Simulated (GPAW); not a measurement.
# SrAlSiH (P3m1): G0W0 on several meshes in GPAW

How does the mesh move the gap of SrAlSiH (P3m1)?

Main program and level: GPAW 26.7.0; LDA and many-body steps on it, plane waves.

**1. The starting structure**

The structure is trigonal, space group P3m1 (No. 156). Conventional cell: a = 4.229 Å, b = 4.229 Å, c = 4.965 Å, α = 90.00°, β = 90.00°, γ = 120.00°. Nearest to Sr lie 3 H at 2.50 Å and 3 Si at 3.29 Å. Al has 1 H at 1.75 Å and 3 Si at 2.49 Å nearest. Si has 3 Al at 2.49 Å and 3 Sr at 3.29 Å and 3 H at 3.30 Å nearest. Nearest to H lie 1 Al at 1.75 Å and 3 Sr at 2.50 Å. Farther neighbours are not listed.

Coordinates:

```cif
data_structure
_symmetry_space_group_name_H-M 'P 1'
_symmetry_Int_Tables_number 1
_cell_length_a 4.2294
_cell_length_b 4.2294
_cell_length_c 4.9648
_cell_angle_alpha 90.000
_cell_angle_beta 90.000
_cell_angle_gamma 120.000
_cell_volume 76.91
loop_
_atom_site_label
_atom_site_type_symbol
_atom_site_fract_x
_atom_site_fract_y
_atom_site_fract_z
_atom_site_occupancy
Sr1 Sr 0.00000 0.00000 0.00018 1
Al2 Al 0.66667 0.33333 0.46043 1
Si3 Si 0.33333 0.66667 0.55473 1
H4 H 0.66667 0.33333 0.10765 1
```

The cell and positions are those that the Materials Project relaxed with its own functionals (PBE, PBE+U or r2SCAN), kept fixed.

**2. Empty states on the mesh, 3×3×2 mesh, 268 bands**

This step: GPAW 26.7.0; DFT, LDA, plane waves, PAW.

The sums over transitions need many empty states on a uniform mesh; this step solves for them.

Contents of run.py:

```python
import json
import numpy as np
from gpaw.mpi import world
from gpaw import GPAW

calc = GPAW('gs.gpw').fixed_density(kpts={'size': (3, 3, 2), 'gamma': True},
    parallel={'domain': 1, 'band': 1},
    txt='nscf.txt')
calc.diagonalize_full_hamiltonian(nbands=268)
calc.write('full.gpw', mode='all')
res = {}
kpts = calc.get_ibz_k_points()
res['kpts'] = kpts
res['eigenvalues'] = [calc.get_eigenvalues(kpt=k) for k in range(len(kpts))]
res['n_electrons'] = calc.get_number_of_electrons()

if world.rank == 0:
    with open('result.json', 'w') as f:
        json.dump(res, f, default=lambda x: x.tolist())
```

On the command line:

```bash
$ mpirun -n 4 gpaw python run.py
```

Numbers of over 12 decimals in the logs are rounded to 6 here.

What it wrote:

```text
Diagonalizing LCAO Hamiltonian
Converting LCAO to pw mode
convergence criteria:
- Maximum integral of absolute [eigenst]ate change: 4e-08 eV^2 / valence electron
maximum number of iterations: 100

SCF iterations
|iter     |     time |      energy | eigst |  dens |
|iter:   1|  |             | +1.08 |       |
|iter:   2|  |             | +0.26 |       |
|iter:   3|  |             | -0.12 |       |
[...]
|iter:  25|  |             | -6.90 |       |
|iter:  26|  |             | -7.36 |       |
|iter:  27|  |             | -8.20c|       |
SCF steps: 27
  __  _  _
 | _ |_)|_||  |
 |__||  | ||/\| - 26.7.0

Input parameters:
  mode=PW(ecut=600.0),
  convergence={'density': 1e-06, 'bands': -3},
  gpts=array([24, 24, 30]),
  kpts=MonkhorstPack(size=(3, 3, 2), gamma=True),
  maxiter=100,
  nbands=17,
  occupations=Occupations(name='fermi-dirac', width=0.001, fixmagmom=False),
  parallel={'domain': 1, 'band': 1},
  xc=XC(name='LDA')
Matrix size: 2557x2557
# Writing to full.gpw (mode='all')
  [... matrices ...]

timing:  # [seconds]
  Total: 25.968  # ━━━━━━━━━━━━━━━━━━━━━━━━━━━━━━━━━━━━━━━━━━━━━━━━━━━━━━━━━━
```

The job ended after 30 s (4 MPI ranks of Arm Neoverse V2, shared host; peak memory 2.4 GiB).

This step gave:

```
gap                                                           : 0.9054 eV
k of the valence top                                          : 0, 0, 0.5
k of the conduction bottom                                    : 0.3333, 0, 0
least direct gap                                              : 1.727 eV
k points computed                                             : 6
lowest point of the top converged band, above the valence top : 117.5008 eV
```

On this mesh the gap is 0.905 eV.

**3. 3×3×2**

G0W0 replaces the xc potential by the self-energy, built once from these orbitals. Only a window of levels is corrected, while the sums run over the empty bands that the input names.

This step: G0W0 on LDA, plane waves, PAW.

Contents of run.py:

```python
import json
import numpy as np
from gpaw.mpi import world
from gpaw.response.g0w0 import G0W0

gw = G0W0('full.gpw',
    filename='gw',
    kpts=[0, 1, 2, 4],
    bands=(7, 11),
    ecut=39,
    nbands=42,
    integrate_gamma='WS',
    ppa=True)
gw.calculate()
res = {mode: {k: v for k, v in r.items() if k != 'sigma_eskwn'}
       for mode, r in gw.all_results.items()}

if world.rank == 0:
    with open('result.json', 'w') as f:
        json.dump(res, f, default=lambda x: x.tolist())
```

On the command line:

```bash
$ mpirun -n 4 gpaw python run.py
```

What it wrote:

```text
Using integrator: PointIntegrator
FrequencyGridDescriptor(from 0.000+0.000j to 0.000+27.211j eV, 2 points)
Nonperiodic BCs:  [False False False]
Using integrator: PointIntegrator
FrequencyGridDescriptor(from 0.000+0.000j to 0.000+27.211j eV, 2 points)
Nonperiodic BCs:  [False False False]
  ___  _ _ _
 |   || | | |
 | | || | | |
 |__ ||_____|
 |___|

BZ k-points: Symmetries present (total): 6

  [... matrices ...]
18 k-points: 3 x 3 x 2 Monkhorst-Pack grid + [0.000000,0.000000,1/4]
6 k-points in the irreducible part of the Brillouin zone
       k-points in crystal coordinates                weights
   0:     0.00000000    0.00000000    0.00000000          1/18
   1:     0.00000000    0.00000000    0.50000000          1/18
   2:     0.33333333    0.00000000    0.00000000          6/18
   3:     0.33333333    0.00000000    0.50000000          6/18
   4:     0.33333333    0.33333333    0.00000000          2/18
   5:     0.33333333    0.33333333    0.50000000          2/18

Distributing spins, k-points and bands (1 x 4 x 4) over 4 processes
Number of blocks: 1

Quasi particle states:
k-points (IBZ indices): [0, 1, 2, 4]
Band range: (7, 11)
  [... matrices ...]
Computational parameters:
Plane wave cut-off: 39 eV
Number of bands: 42
Coulomb cutoff: None
Broadening: 0.1 eV

fxc modes: GW
Kernel: RPA
Using Godby-Needs plasmon-pole approximation:
  Fitting energy: i*E0, E0 = 1.000 Hartree
Summing all q:

Calculating screened Coulomb potential
No Coulomb truncation
FrequencyGridDescriptor(from 0.000+0.000j to 0.000+27.211j eV, 2 points)
Removing empty qpoint cache files...

Calculating chi0 body with:
    Ground state adapter containing:
    Number of spins: 1
    Number of kpoints: 18
    Number of irreducible kpoints: 6
    Number of completely occupied states: 9
    Number of partially occupied states: 9
    Occupied states memory: 2.373046875 M / cpu

    Linear response parametrization:
    q_c: [0.0, 0.0, 0.0]
    Number of frequency points: 2
    Planewave cutoff: 39.0
    Number of bands: 42
    Number of planewaves: 41
    Broadening (eta): 1e-06
    comm.size: 4
    kncomm.size: 4
    blockcomm.size: 1

    Memory estimate of potentially large arrays:
        chi0_wGG: 0.051300 M / cpu
Integrating chi0 body.

Symmetries of q_c:
    Direct symmetries (Uq -> q): 6
    Indirect symmetries (TUq -> q): 6
In total 12 allowed symmetries.

  [... matrices ...]
6 groups of equivalent kpoints. 66.666667% reduction.

Integral kind: response function
Integrating chi0 head and wings.

Symmetries of q_c:
    Direct symmetries (Uq -> q): 6
    Indirect symmetries (TUq -> q): 6
In total 12 allowed symmetries.

  [... matrices ...]
6 groups of equivalent kpoints. 66.666667% reduction.

Integral kind: response function wings

Calculating chi0 body with:
    Ground state adapter containing:
    Number of spins: 1
    Number of kpoints: 18
    Number of irreducible kpoints: 6
    Number of completely occupied states: 9
    Number of partially occupied states: 9
    Occupied states memory: 2.373046875 M / cpu

[... the further q-points ...]

Results:
f:      Occupation numbers
eps:     KS-eigenvalues [eV]
vxc:     KS vxc [eV]
exx:     Exact exchange [eV]
sigma:   Self-energies [eV]
dsigma:  Self-energy derivatives
Z:       Renormalization factors
qp:      QP-energies [eV]

k-point 0 (0): (0.000, 0.000, 0.000)                GW
band       f     eps     vxc     exx   sigma  dsigma       Z      qp
                                                                   GW
   7   1.000   4.435 -11.981 -13.369   1.708  -0.294   0.773   4.683
   8   1.000   4.435 -11.981 -13.369   1.708  -0.294   0.773   4.683
   9   0.000   6.546 -11.326  -6.942  -3.427  -0.280   0.782   7.294
  10   0.000   8.007 -10.823  -6.122  -3.676  -0.285   0.778   8.805

k-point 1 (1): (0.000, 0.000, 0.500)                GW
band       f     eps     vxc     exx   sigma  dsigma       Z      qp
                                                                   GW
   7   1.000   4.814 -12.299 -13.702   1.729  -0.294   0.773   5.066
   8   1.000   5.094 -11.377 -12.549   1.427  -0.283   0.780   5.292
[...]
k-point 2 (2): (0.333, 0.000, 0.000)                GW
band       f     eps     vxc     exx   sigma  dsigma       Z      qp
                                                                   GW
[...]
k-point 3 (4): (0.333, 0.333, 0.000)                GW
band       f     eps     vxc     exx   sigma  dsigma       Z      qp
                                                                   GW
[...]
8   1.000   4.367 -11.046 -12.015   1.301  -0.294   0.773   4.624
   9   0.000   6.094 -10.410  -6.477  -3.098  -0.264   0.791   6.754
  10   0.000   7.721 -10.325  -5.583  -3.774  -0.264   0.791   8.487
```

Wall time 6.3 s (4 MPI ranks); peak memory 1.3 GiB; 25 s of CPU time.

Numbers from this step:

```yaml
g0w0_gap_on_the_mesh: 1.387 eV
least_direct_g0w0_gap_on_the_computed_points: 2.131 eV
z_at_the_valence_top: 0.7796
z_at_the_conduction_bottom: 0.7860
starting_gap_on_the_mesh: 0.9054 eV
k_of_the_valence_top: 0, 0, 0.5
k_of_the_conduction_bottom: 0.3333, 0, 0
```

The gap on the mesh goes from 0.91 eV to 1.39 eV, a correction of +0.48 eV.

**4. Empty states on the mesh, 3×3×4 mesh, 52 bands**

This step: DFT, LDA, plane waves, PAW.

Contents of run.py:

```python
import json
import numpy as np
from gpaw.mpi import world
from gpaw import GPAW

calc = GPAW('gs.gpw').fixed_density(kpts={'size': (3, 3, 4), 'gamma': True},
    nbands=60,
    convergence={'bands': 52},
    txt='nscf.txt')
calc.write('full.gpw', mode='all')
res = {}
kpts = calc.get_ibz_k_points()
res['kpts'] = kpts
res['eigenvalues'] = [calc.get_eigenvalues(kpt=k) for k in range(len(kpts))]
res['n_electrons'] = calc.get_number_of_electrons()

if world.rank == 0:
    with open('result.json', 'w') as f:
        json.dump(res, f, default=lambda x: x.tolist())
```

On the command line:

```bash
$ mpirun -n 4 gpaw python run.py
```

What it wrote:

```text
Diagonalizing LCAO Hamiltonian
Converting LCAO to pw mode
convergence criteria:
- Maximum integral of absolute [eigenst]ate change: 4e-08 eV^2 / valence electron
maximum number of iterations: 100

SCF iterations
|iter     |     time |      energy | eigst |  dens |
|iter:   1|  |             | +3.96 |       |
|iter:   2|  |             | +2.58 |       |
|iter:   3|  |             | +1.43 |       |
[...]
|iter:  10|  |             | -6.08 |       |
|iter:  11|  |             | -6.81 |       |
|iter:  12|  |             | -7.51c|       |
SCF steps: 12
  __  _  _
 | _ |_)|_||  |
 |__||  | ||/\| - 26.7.0

Input parameters:
  mode=PW(ecut=600.0),
  convergence={'bands': 52},
  gpts=array([24, 24, 30]),
  kpts=MonkhorstPack(size=(3, 3, 4), gamma=True),
  maxiter=100,
  nbands=60,
  occupations=Occupations(name='fermi-dirac', width=0.001, fixmagmom=False),
  parallel={},
  xc=XC(name='LDA')
# Writing to full.gpw (mode='all')
  [... matrices ...]

timing:  # [seconds]
  Total: 0.041  # ━━━━━━━━━━━━━━━━━━━━━━━━━━━━━━━━━━━━━━━━━━━━━━━━━━━━━━━━━━━
```

It took 8.8 s on 4 MPI ranks; peak memory 0.71 GiB.

Numbers from this step:

* gap: 0.8137 eV
* k of the valence top: 0, 0, 0.5
* k of the conduction bottom: 0.3333, 0, -0.25
* least direct gap: 1.574 eV
* k points computed: 10
* lowest point of the top converged band, above the valence top: 30.56 eV

On this mesh the gap is 0.814 eV.

**5. 3×3×4**

This step: G0W0 on LDA, plane waves, PAW.

Contents of run.py:

```python
import json
import numpy as np
from gpaw.mpi import world
from gpaw.response.g0w0 import G0W0

gw = G0W0('full.gpw',
    filename='gw',
    kpts=[0, 2, 3],
    bands=(7, 11),
    ecut=39,
    nbands=42,
    integrate_gamma='WS',
    ppa=True)
gw.calculate()
res = {mode: {k: v for k, v in r.items() if k != 'sigma_eskwn'}
       for mode, r in gw.all_results.items()}

if world.rank == 0:
    with open('result.json', 'w') as f:
        json.dump(res, f, default=lambda x: x.tolist())
```

On the command line:

```bash
$ mpirun -n 4 gpaw python run.py
```

What it wrote:

```text
Using integrator: PointIntegrator
FrequencyGridDescriptor(from 0.000+0.000j to 0.000+27.211j eV, 2 points)
Nonperiodic BCs:  [False False False]
Using integrator: PointIntegrator
FrequencyGridDescriptor(from 0.000+0.000j to 0.000+27.211j eV, 2 points)
Nonperiodic BCs:  [False False False]
  ___  _ _ _
 |   || | | |
 | | || | | |
 |__ ||_____|
 |___|

BZ k-points: Symmetries present (total): 6

  [... matrices ...]
36 k-points: 3 x 3 x 4 Monkhorst-Pack grid + [0.000000,0.000000,1/8]
10 k-points in the irreducible part of the Brillouin zone
       k-points in crystal coordinates                weights
   0:     0.00000000    0.00000000    0.00000000          1/36
   1:     0.00000000    0.00000000    0.25000000          2/36
   2:     0.00000000    0.00000000    0.50000000          1/36
[...]
8:     0.33333333    0.33333333    0.25000000          4/36
   9:     0.33333333    0.33333333    0.50000000          2/36

Distributing spins, k-points and bands (1 x 3 x 4) over 4 processes
Number of blocks: 1

Quasi particle states:
k-points (IBZ indices): [0, 2, 3]
Band range: (7, 11)
  [... matrices ...]
Computational parameters:
Plane wave cut-off: 39 eV
Number of bands: 42
Coulomb cutoff: None
Broadening: 0.1 eV

fxc modes: GW
Kernel: RPA
Using Godby-Needs plasmon-pole approximation:
  Fitting energy: i*E0, E0 = 1.000 Hartree
Summing all q:

Calculating screened Coulomb potential
No Coulomb truncation
FrequencyGridDescriptor(from 0.000+0.000j to 0.000+27.211j eV, 2 points)
Removing empty qpoint cache files...

Calculating chi0 body with:
    Ground state adapter containing:
    Number of spins: 1
    Number of kpoints: 36
    Number of irreducible kpoints: 10
    Number of completely occupied states: 9
    Number of partially occupied states: 9
[...]
Memory estimate of potentially large arrays:
        chi0_wGG: 0.051300 M / cpu
Integrating chi0 body.

Symmetries of q_c:
    Direct symmetries (Uq -> q): 6
    Indirect symmetries (TUq -> q): 6
In total 12 allowed symmetries.

  [... matrices ...]
10 groups of equivalent kpoints. 72.222222% reduction.

Integral kind: response function
Integrating chi0 head and wings.

Symmetries of q_c:
    Direct symmetries (Uq -> q): 6
    Indirect symmetries (TUq -> q): 6
In total 12 allowed symmetries.

  [... matrices ...]
10 groups of equivalent kpoints. 72.222222% reduction.

Integral kind: response function wings

Calculating chi0 body with:
    Ground state adapter containing:
    Number of spins: 1
    Number of kpoints: 36
    Number of irreducible kpoints: 10
    Number of completely occupied states: 9
    Number of partially occupied states: 9
    Occupied states memory: 2.373046875 M / cpu

[... the further q-points ...]

Results:
f:      Occupation numbers
eps:     KS-eigenvalues [eV]
vxc:     KS vxc [eV]
exx:     Exact exchange [eV]
sigma:   Self-energies [eV]
dsigma:  Self-energy derivatives
Z:       Renormalization factors
qp:      QP-energies [eV]

k-point 0 (0): (0.000, 0.000, 0.000)                GW
band       f     eps     vxc     exx   sigma  dsigma       Z      qp
                                                                   GW
   7   1.000   4.435 -11.981 -13.380   1.717  -0.295   0.772   4.681
   8   1.000   4.435 -11.981 -13.380   1.717  -0.295   0.772   4.681
   9   0.000   6.546 -11.326  -6.987  -3.381  -0.279   0.782   7.295
[...]
k-point 1 (2): (0.000, 0.000, 0.500)                GW
band       f     eps     vxc     exx   sigma  dsigma       Z      qp
                                                                   GW
[...]
k-point 2 (3): (0.333, 0.000, -0.250)                GW
band       f     eps     vxc     exx   sigma  dsigma       Z      qp
                                                                   GW
[...]
9   0.000   5.907 -10.371  -6.287  -3.208  -0.269   0.788   6.597
  10   0.000   7.301 -10.911  -6.378  -3.519  -0.266   0.790   8.102
```

Wall time 11 s (4 MPI ranks); peak memory 1.3 GiB.

This step gave:

```
G0W0 gap on the points computed              : 1.321 eV
least direct G0W0 gap on the computed points : 2.099 eV
Z at the valence top                         : 0.7803
Z at the conduction bottom                   : 0.7880
starting gap on the mesh                     : 0.8137 eV
k of the valence top                         : 0, 0, 0.5
k of the conduction bottom                   : 0.3333, 0, -0.25
```

Against G0W0 in GPAW (3×3×2 mesh, 42 bands, screening to 39 eV, Godby-Needs plasmon pole), the gap moves by −0.066 eV.

**6. Side by side**

Times are wall times on 4 MPI ranks of Arm Neoverse V2, shared host, good to a factor of about two.

```csv
run,mesh,bands,screening cutoff (eV),DFT gap (eV),gap on the mesh (eV),direct (eV),time
3×3×2,3×3×2,42,39,0.905,1.387,2.131,6.3 s
3×3×4,3×3×4,42,39,0.814,1.321,2.099,11 s
```

**7. Summary of results**

```json
{"3×3×2": "1.387 eV", "3×3×4": "1.321 eV", "known limits": "not at the basis limit; no spin-orbit coupling; coarse k mesh"}
```

What this shows: 3×3×4: −0.066 eV against 3×3×2, −0.092 eV of it in the start. Bands and cutoff are finite, so the gap is not at the basis limit. The miss can reach some tenths of an eV and take either sign; the mesh is an error of its own. These stock PAW sets were not made for GW. A denser mesh or path gives a starting gap of 0.54 eV: the GW mesh misses a band edge, so its gaps are not the fundamental one. The 3×3×2 mesh is coarse for this cell, which bears on the long-range parts of exchange and screening. Mesh or cutoff lie under what a gap needs, so these runs test behaviour and cost; their gaps are not to be quoted. The many-body steps are scalar-relativistic: spin-orbit coupling is not in them.

[Paths, hosts, dates, memory and timing lines, banners, echoed tables and standing remarks are left out of the program output.]

[Logs are printed without paths, hosts, clocks, repeated set-up lines and the standing remarks that a program may print on its own settings, such as how far it seeks lower states.]

[Runs of the session that timed out or met a known fault of the program may be left out.]

[Hosts, paths, dates, database ids (printed as entryN), source tags and the programs' standing remarks are cut or masked in the printed files.]
